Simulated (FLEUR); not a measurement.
# Magnetic state of TiCo3 from several starts

Does TiCo3 prefer parallel or opposed moments?

Main program and level: FLEUR MaX-R8.1; PBE; all-electron FLAPW, Dirac cores, scalar-relativistic bands.

## 1. The starting structure

It takes space group Pm-3m (No. 221, cubic). The conventional cell has a = 3.571 Å, b = 3.571 Å, c = 3.571 Å, α = 90.00°, β = 90.00°, γ = 90.00°. Nearest to Ti lie 12 Co at 2.53 Å. Nearest to Co lie 4 Ti at 2.53 Å and 8 Co at 2.53 Å. Farther neighbours are not listed.

The settings of this session are cheaper than careful work needs (see the inputs), so it shows what such settings give, not the properties of the crystal.

## 2. Start 1: ferro +++

The parallel start comes first: it shows whether parallel moments hold.

inpgen writes inp.xml from crystal.txt; cutoffs, mixing, functional, smearing and local orbitals are then set in the file. The k list default-1 (kpts.xml, not shown) is a Γ-centred 6×6×6 mesh; where the ranks do not divide the number of points, some are split in two of half the weight.

File inp.xml:

```
<?xml version="1.0" encoding="UTF-8" standalone="no"?>
<fleurInput fleurInputVersion="0.39">
   <comment>
      TiCo3
   </comment>
   <calculationSetup>
      <cutoffs Kmax="3.6" Gmax="14.4" GmaxXC="14.4" numbands="0"/>
      <scfLoop itmax="90" minDistance="0.00002" maxIterBroyd="15" imix="Anderson" alpha="0.05" precondParam="0.0" spinf="2.0" sdNocoIR="T"/>
      <coreElectrons ctail="T" frcor="F" kcrel="0" coretail_lmax="0"/>
      <xcFunctional name="pbe" relativisticCorrections="F"/>
      <magnetism jspins="2"/>
      <soc l_soc="F" theta="0.0" phi="0.0" spav="F"/>
      <expertModes spex="0" secvar="F"/>
      <geometryOptimization l_f="F" forcealpha="1.0" forcemix="BFGS" epsdisp="0.00001" epsforce="0.00001"/>
      <ldaU l_linMix="F" mixParam="0.05" spinf="1.0"/>
   </calculationSetup>
   <cell>
      <bzIntegration valenceElectrons="63.0" mode="hist" fermiSmearingEnergy="0.00293995">
         <kPointListSelection listName="default-1"/>
         <xi:include xmlns:xi="http://www.w3.org/2001/XInclude" href="kpts.xml"> </xi:include>
      </bzIntegration>
      <xi:include xmlns:xi="http://www.w3.org/2001/XInclude" href="sym.xml"> </xi:include>
      <bulkLattice scale="1.0">
         <bravaisMatrix>
            <row-1>    6.7482119909465998     0.0000000000000000     0.0000000000000000</row-1>
            <row-2>    0.0000000000000000     6.7482119909465998     0.0000000000000000</row-2>
            <row-3>    0.0000000000000000     0.0000000000000000     6.7482119909465998</row-3>
         </bravaisMatrix>
      </bulkLattice>
   </cell>
   <atomSpecies>
      <species name="Titanium (Ti)" element="Ti" atomicNumber="22">
         <mtSphere radius="2.33" gridPoints="771" logIncrement="0.016"/>
         <atomicCutoffs lmax="8" lnonsphr="6"/>
         <electronConfig flipSpins="F">
            <coreConfig>(1s1/2) (2s1/2) (2p1/2) (2p3/2)</coreConfig>
            <valenceConfig>(3s1/2) (3p1/2) (3p3/2) (4s1/2) (3d3/2) (3d5/2)</valenceConfig>
            <stateOccupation state="(3d3/2)" spinUp="0.400000" spinDown="0.400000"/>
            <stateOccupation state="(3d5/2)" spinUp="0.600000" spinDown="0.600000"/>
         </electronConfig>
         <energyParameters s="4" p="4" d="3" f="4"/>
         <lo type="SCLO" l="0" n="3" eDeriv="0"/>
         <lo type="SCLO" l="1" n="3" eDeriv="0"/>
      </species>
      <species name="Cobalt (Co2.000" element="Co" atomicNumber="27">
         <mtSphere radius="2.33" gridPoints="771" logIncrement="0.016"/>
         <atomicCutoffs lmax="8" lnonsphr="6"/>
         <electronConfig flipSpins="F">
            <coreConfig>(1s1/2) (2s1/2) (2p1/2) (2p3/2)</coreConfig>
            <valenceConfig>(3s1/2) (3p1/2) (3p3/2) (4s1/2) (3d3/2) (3d5/2)</valenceConfig>
            <stateOccupation state="(3d3/2)" spinUp="1.5" spinDown="1.3"/>
            <stateOccupation state="(3d5/2)" spinUp="3.0" spinDown="1.2"/>
         </electronConfig>
         <energyParameters s="4" p="4" d="3" f="4"/>
         <lo type="SCLO" l="0" n="3" eDeriv="0"/>
         <lo type="SCLO" l="1" n="3" eDeriv="0"/>
      </species>
   </atomSpecies>
   <atomGroups>
      <atomGroup species="Titanium (Ti)">
         <relPos label="                   1">.0000000000 .0000000000 .0000000000</relPos>
         <force calculate="T" relaxXYZ="TTT"/>
      </atomGroup>
      <atomGroup species="Cobalt (Co2.000">
         <relPos label="                   2">.0000000000 1.000/2.000 1.000/2.000</relPos>
         <relPos label="                   3">1.000/2.000 .0000000000 1.000/2.000</relPos>
         <relPos label="                   4">1.000/2.000 1.000/2.000 .0000000000</relPos>
         <force calculate="T" relaxXYZ="TTT"/>
      </atomGroup>
   </atomGroups>
   <output dos="F" band="F" slice="F">
      <bandDOS minEnergy="-.5*Htr" maxEnergy="0.5*Htr" sigma="0.015" storeEVData="T"/>
      <plotting iplot="0" polar="F">
         <plot TwoD="T" vec1="  1.0  0.0  0.0" vec2="  0.0  1.0  0.0" vec3="  0.0  0.0  1.0" zero="  0.0  0.0  0.0" file="plot"/>
      </plotting>
      <moessbauerParams electricFieldGradient="F" isomerShift="F" coreHyperfine="F" valenceHyperfine="F"/>
   </output>
</fleurInput>
```

File crystal.txt:

```
TiCo3
&input film=F cartesian=F /
3.57100000000  0.00000000000  0.00000000000
0.00000000000  3.57100000000  0.00000000000
0.00000000000  0.00000000000  3.57100000000
1.8897261246
1.0 1.0 1.0

4
22 0.00000000000  0.00000000000  0.00000000000
27 0.00000000000  0.50000000000  0.50000000000 : 2.000
27 0.50000000000  0.00000000000  0.50000000000 : 2.000
27 0.50000000000  0.50000000000  0.00000000000 : 2.000

&kpt div1=6 div2=6 div3=6 gamma=T /
```

The run is started by

```bash
$ OMP_NUM_THREADS=1 inpgen -f crystal.txt > inpgen.log  # inp.xml is then edited as shown
$ OMP_NUM_THREADS=1 mpirun -n 4 fleur_MPI > fleur.log
```

The program printed:

```text
Welcome to FLEUR        (www.flapw.de)
      MaX-Release 8.1          (www.max-centre.eu)

 ========== k-point set info ==========
 Selected k-point list: default-1
 k-point list type: mesh
 6 x 6 x 6
 Number of k points: 20

 ------------Calculation Setup---------------------------
 Number of MPI-tasks      :            4
 Number of PE/node        :            4
 Number of OMP-threads    :            1
 k-points in parallel     :            4
 pe's per k-point         :            1
 No of k-point loops      :            5
 Eigenvalue solver        :       lapack
 Number of basis functions:          304
 Approximate size of matrices (H+S) per k-point:         0.001 GB
 --------------------------------------------------------
 Iteration:     1   Distance:      25.96577534 me/bohr^3
 Iteration:     2   Distance:      24.18539830 me/bohr^3
 Iteration:     3   Distance:      18.73914101 me/bohr^3
 Iteration:     4   Distance:      12.73686672 me/bohr^3
 Iteration:     5   Distance:      39.05805805 me/bohr^3
 Iteration:     6   Distance:      32.09245263 me/bohr^3
 Iteration:     7   Distance:      15.99284400 me/bohr^3
 Iteration:     8   Distance:       2.39720317 me/bohr^3
 Iteration:     9   Distance:       1.34920753 me/bohr^3
 Iteration:    10   Distance:       1.30195510 me/bohr^3
[... 16 iterations left out ...]
 Iteration:    27   Distance:       0.00244889 me/bohr^3
 Iteration:    28   Distance:       0.00045261 me/bohr^3
 Iteration:    29   Distance:       0.00011676 me/bohr^3
 Iteration:    30   Distance:       0.00011426 me/bohr^3
 Iteration:    31   Distance:       0.00010841 me/bohr^3
 Iteration:    32   Distance:       0.00007378 me/bohr^3
 Iteration:    33   Distance:       0.00002597 me/bohr^3
 Iteration:    34   Distance:       0.00002044 me/bohr^3
 Iteration:    35   Distance:       0.00002080 me/bohr^3
 Iteration:    36   Distance:       0.00000611 me/bohr^3

 ********************************************************************
 Run finished successfully
 Stop message:
   all done
 ********************************************************************

--- out.xml (last complete iteration) ---
<iteration numberForCurrentRun="   36" overallNumber="   36">
         <energyParameters units="Htr">
            <atomicEP atomType="1" spin="1" branch="4s" branchLowest="-1.64" branchHighest="2.49" value="0.2390696471"/>
            <atomicEP atomType="1" spin="1" branch="4p" branchLowest="-0.74" branchHighest="3.00" value="0.3474510305"/>
            <atomicEP atomType="1" spin="1" branch="3d" branchLowest="-9.99" branchHighest="0.68" value="0.3834620119"/>
            <atomicEP atomType="1" spin="1" branch="4f" branchLowest="-9.99" branchHighest="3.31" value="0.6288579244"/>
            <loAtomicEP atomType="1" spin="1" branch="3s" branchLowest="-19.12" branchHighest="-1.64" value="-1.6817173797"/>
            <loAtomicEP atomType="1" spin="1" branch="3p" branchLowest="-15.71" branchHighest="-0.74" value="-0.8110604087"/>
            <atomicEP atomType="2" spin="1" branch="4s" branchLowest="-3.11" branchHighest="1.73" value="0.2329832419"/>
            <atomicEP atomType="2" spin="1" branch="4p" branchLowest="-1.76" branchHighest="2.31" value="0.3689680643"/>
            <atomicEP atomType="2" spin="1" branch="3d" branchLowest="-9.99" branchHighest="0.43" value="0.3145684535"/>
            <atomicEP atomType="2" spin="1" branch="4f" branchLowest="-9.99" branchHighest="3.54" value="0.6855401167"/>
            <loAtomicEP atomType="2" spin="1" branch="3s" branchLowest="-32.38" branchHighest="-3.11" value="-3.1178528004"/>
            <loAtomicEP atomType="2" spin="1" branch="3p" branchLowest="-27.63" branchHighest="-1.76" value="-1.7687315572"/>
            <atomicEP atomType="1" spin="2" branch="4s" branchLowest="-1.66" branchHighest="2.48" value="0.2181301694"/>
            <atomicEP atomType="1" spin="2" branch="4p" branchLowest="-0.75" branchHighest="2.98" value="0.3262761678"/>
            <atomicEP atomType="1" spin="2" branch="3d" branchLowest="-9.99" branchHighest="0.67" value="0.3658505094"/>
            <atomicEP atomType="1" spin="2" branch="4f" branchLowest="-9.99" branchHighest="3.30" value="0.6073890082"/>
            <loAtomicEP atomType="1" spin="2" branch="3s" branchLowest="-19.12" branchHighest="-1.66" value="-1.6937146381"/>
            <loAtomicEP atomType="1" spin="2" branch="3p" branchLowest="-15.71" branchHighest="-0.75" value="-0.8233393702"/>
            <atomicEP atomType="2" spin="2" branch="4s" branchLowest="-3.07" branchHighest="1.76" value="0.2284139477"/>
            <atomicEP atomType="2" spin="2" branch="4p" branchLowest="-1.71" branchHighest="2.34" value="0.3613621465"/>
            <atomicEP atomType="2" spin="2" branch="3d" branchLowest="-9.99" branchHighest="0.47" value="0.3460052271"/>
            <atomicEP atomType="2" spin="2" branch="4f" branchLowest="-9.99" branchHighest="3.57" value="0.6757602124"/>
            <loAtomicEP atomType="2" spin="2" branch="3s" branchLowest="-32.36" branchHighest="-3.07" value="-3.0722024079"/>
            <loAtomicEP atomType="2" spin="2" branch="3p" branchLowest="-27.61" branchHighest="-1.71" value="-1.7242787538"/>
         </energyParameters>
         <bandgap value="0.0282300521" units="eV"/>
         <sumValenceSingleParticleEnergies value="-48.7544720927" units="Htr"/>
         <FermiEnergy value="0.3881320892" units="Htr"/>
         <valenceDensity>
            <mtCharges spin="1">
               <mtCharge atomType="1" total="5.0301198" s="1.1275630" p="3.0835369" d="0.7936855" f="0.0195512"/>
               <mtCharge atomType="2" total="8.6461492" s="1.2408736" p="3.2225782" d="4.1636915" f="0.0141831"/>
            </mtCharges>
            <mtCharges spin="2">
               <mtCharge atomType="1" total="5.3965905" s="1.1343548" p="3.1090365" d="1.1278203" f="0.0198550"/>
               <mtCharge atomType="2" total="7.6179006" s="1.2434232" p="3.2414689" d="3.1134289" f="0.0147353"/>
            </mtCharges>
            <spinDependentCharge spin="1" total="32.7783533" interstitial="1.8097859" mtSpheres="30.9685674"/>
            <spinDependentCharge spin="2" total="30.2216467" interstitial="1.9713544" mtSpheres="28.2502923"/>
            <totalCharge value="63.0000000000"/>
         </valenceDensity>
         <coreStates atomType="     1" atomicNumber=" 22" spin="1" kinEnergy="    396.6096874756" eigValSum="   -244.5226280903" lostElectrons=" 0.000000">
            <state n="1" l="0" j="0.5" energy="-178.2765756758" weight="1.0000000000"/>
            <state n="2" l="0" j="0.5" energy="-19.1163386164" weight="1.0000000000"/>
            <state n="2" l="1" j="0.5" energy="-15.8512978419" weight="1.0000000000"/>
            <state n="2" l="1" j="1.5" energy="-15.6392079781" weight="2.0000000000"/>
         </coreStates>
         <coreStates atomType="     1" atomicNumber=" 22" spin="2" kinEnergy="    396.5716493181" eigValSum="   -244.5346454928" lostElectrons=" 0.000000">
            <state n="1" l="0" j="0.5" energy="-178.2767334980" weight="1.0000000000"/>
            <state n="2" l="0" j="0.5" energy="-19.1198080023" weight="1.0000000000"/>
            <state n="2" l="1" j="0.5" energy="-15.8540578032" weight="1.0000000000"/>
            <state n="2" l="1" j="1.5" energy="-15.6420230946" weight="2.0000000000"/>
         </coreStates>
         <coreStates atomType="     2" atomicNumber=" 27" spin="1" kinEnergy="    624.8234168213" eigValSum="   -393.5954829010" lostElectrons=" 0.000000">
            <state n="1" l="0" j="0.5" energy="-278.3178096197" weight="1.0000000000"/>
            <state n="2" l="0" j="0.5" energy="-32.3766525796" weight="1.0000000000"/>
            <state n="2" l="1" j="0.5" energy="-27.9966908665" weight="1.0000000000"/>
            <state n="2" l="1" j="1.5" energy="-27.4521649176" weight="2.0000000000"/>
         </coreStates>
         <coreStates atomType="     2" atomicNumber=" 27" spin="2" kinEnergy="    625.0399353289" eigValSum="   -393.5252168874" lostElectrons=" 0.000000">
            <state n="1" l="0" j="0.5" energy="-278.3179608336" weight="1.0000000000"/>
            <state n="2" l="0" j="0.5" energy="-32.3550425942" weight="1.0000000000"/>
            <state n="2" l="1" j="0.5" energy="-27.9807582437" weight="1.0000000000"/>
            <state n="2" l="1" j="1.5" energy="-27.4357276079" weight="2.0000000000"/>
         </coreStates>
         <allElectronCharges>
            <spinDependentCharge spin="1" total="52.7783533" interstitial="1.8097859" mtSpheres="50.9685674"/>
            <spinDependentCharge spin="2" total="50.2216467" interstitial="1.9713544" mtSpheres="48.2502923"/>
            <totalCharge value="102.9999999989"/>
         </allElectronCharges>
         <magneticMomentsInMTSpheres units="muBohr">
            <globalMagMoment atomType="1" vec="0.00000   0.00000  -0.36647"/>
            <localMagMoment atomType="1" vec="0.00000   0.00000  -0.36647"/>
            <globalMagMoment atomType="2" vec="0.00000   0.00000   1.02825"/>
            <localMagMoment atomType="2" vec="0.00000   0.00000   1.02825"/>
         </magneticMomentsInMTSpheres>
         <moessbauerParams unitsHFF="kG" unitsIS="e/bohr^3" unitsEFG="Htr/bohr^2">
         </moessbauerParams>
         <totalEnergy value="    -5034.2813433792" units="Htr">
            <sumOfEigenvalues value="    -2899.1738450410">
               <coreElectrons value="-2850.4193729482"/>
               <valenceElectrons value="-48.7544720927"/>
            </sumOfEigenvalues>
            <densityCoulombPotentialIntegral value="-7716.4930527741"/>
            <densityEffectivePotentialIntegral value="-8003.8167568219"/>
            <chargeDenXCDenIntegral value="-221.3519655763"/>
            <FockExchangeEnergyValence value="0.0000000000"/>
            <FockExchangeEnergyCore value="0.0000000000"/>
            <atomTypeDependentContributions atomType="1">
               <electronNucleiInteractionDifferentMTs value="1011.3615153198"/>
               <MadelungTerm value="-10.7032555731"/>
            </atomTypeDependentContributions>
            <atomTypeDependentContributions atomType="2">
               <electronNucleiInteractionDifferentMTs value="5009.4071973871"/>
               <MadelungTerm value="-27.8537949168"/>
            </atomTypeDependentContributions>
            <tkbTimesEntropy value="0.0034940730"/>
            <freeEnergy value="-5034.2848374521"/>
            <extrapolationTo0K value="-5034.2830904157"/>
         </totalEnergy>
         <densityConvergence units="me/bohr^3">
            <chargeDensity spin="1" distance="0.0000046680"/>
            <chargeDensity spin="2" distance="0.0000033446"/>
            <overallChargeDensity distance="0.0000053488"/>
            <spinDensity distance="0.0000061108"/>
         </densityConvergence>
      </iteration>
```

Elapsed: 37 s, on 4 MPI ranks of Intel Xeon Platinum 8259CL at 2.50GHz (Skylake/Cascade Lake), shared host; peak memory 0.25 GiB; 2.4 min of CPU time.

Spin moment in the muffin-tin sphere by atom:

```
atom  spin moment in the muffin-tin sphere (μB)
 Ti1                                      -0.37
 Co2                                       1.03
 Co3                                       1.03
 Co4                                       1.03
```

Read from the output:

* free energy: -136989.8692 eV
* program's band gap on this mesh (in a metal only a level spacing): 0.02823 eV
* magnetization: 2.557 μB
* final state: ferromagnetic, with opposed induced moments

After 36 cycles the largest moment stands at 1.03 μB.

[end of part 1 of 3]

[Logs and program files are shortened in this print: banners, set-up blocks, solver, clock and traceback lines can be left out without a mark of their own.]

[Logs are printed without paths, hosts, clocks, repeated set-up lines and the standing remarks that a program may print on its own settings, such as how far it seeks lower states.]

[Hosts, paths, dates, database ids (printed as entryN), source tags and the programs' standing remarks are cut or masked in the printed files.]

[Where a cell is said to come from a database of computed structures, the database is the Materials Project.]
